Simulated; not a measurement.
## Ru (P6_3/mmc, 2 atoms in the cell): optical mode 1 E2g against strain, fitted and tested on a withheld row

System: Ru (P6_3/mmc, 2 atoms in the cell), 2 Ru in the cell. From the study “Ru (P6_3/mmc, 2 atoms in the cell): modes against uniaxial strain along c”.

Method: DFT LDA, scalar-relativistic, plane waves, PAW; PAW set soft_1. Settings shared by all rows: cutoff 420 eV. These are harmonic frequencies at zero temperature: anharmonic shifts, linewidths and thermal expansion are left out. The PAW files were made for PBE; the program adapts parts of them to the functional of the run, but their partial waves stay those of PBE, an approximation that was not tested in this session. Only the zone centre was solved, so an instability at another wavevector cannot show here.

Optical modes are counted from below at rest and tracked from member to member by their patterns, and modes that stay within 0.3 cm⁻¹ of each other stand once; labels, where given, are those at rest; the edges not held and the atoms are relaxed in each cell; all runs use 18×18×12 k points and Methfessel-Paxton smearing of 0.2 eV.

Computed values, one withheld:

| strain (%) | optical mode 1 E2g (cm⁻¹) |
| --- | --- |
| -4 | 230.40 |
| -3 | 225.73 |
| -2 | 221.12 |
| -1 | 216.44 |
| 0 | ? |
| 1 | 206.55 |
| 2 | 201.48 |
| 3 | 196.40 |
| 4 | 191.38 |

**Question.** Fit the rows given and predict the optical mode 1 E2g at strain = 0 %.

**Law.** A mode that keeps its pattern shifts smoothly with strain, linearly at first; a cubic holds the slope and its change. In symbols, ω = c0 + c1 x + c2 x² + c3 x³, x in %, with optical mode 1 E2g in cm⁻¹.

**Fit.** Least squares on 8 rows gives c0 = 211.484, c1 = -4.9207, c2 = -0.039574 and c3 = 0.0028283.

| strain (%) | computed | fit | computed − fit |
| --- | --- | --- | --- |
| -4 | 230.40 | 230.353 | 0.047 |
| -3 | 225.73 | 225.814 | -0.084 |
| -2 | 221.12 | 221.144 | -0.024 |
| -1 | 216.44 | 216.362 | 0.078 |
| 1 | 206.55 | 206.527 | 0.023 |
| 2 | 201.48 | 201.507 | -0.027 |
| 3 | 196.40 | 196.442 | -0.042 |
| 4 | 191.38 | 191.349 | 0.031 |

At zero strain the mode shifts by -4.92 cm⁻¹, or -2.33 %, for each percent of strain.

**Prediction.** At strain = 0 % the law predicts 211.484 cm⁻¹. The computed value is 211.57 cm⁻¹, 0.086 above the prediction (under 0.1 % of it). The row lies between fitted rows, so this is an interpolation. The miss is 1.7 times the rms residual of the fit, 0.050.

Wall times in the study that this comes from, which may hold more runs than are used here (LDA, Ru, 2 atoms, cutoff 420 eV), all on 4 threads of Arm Neoverse V2, shared host:

| run | k-mesh | runs | wall time |
| --- | --- | --- | --- |
| cell relaxation | 9×9×6 | 1 | 1.7 s |
| cell relaxation | 18×18×10 | 1 | 5.2 s |
| cell relaxation | 18×18×12 | 9 | 5 to 21 s each |
| DFPT phonons | 18×18×12 | 9 | 20 s each |

[Hosts, paths, dates, database ids (printed as entryN), source tags and the programs' standing remarks are cut or masked in the printed files.]
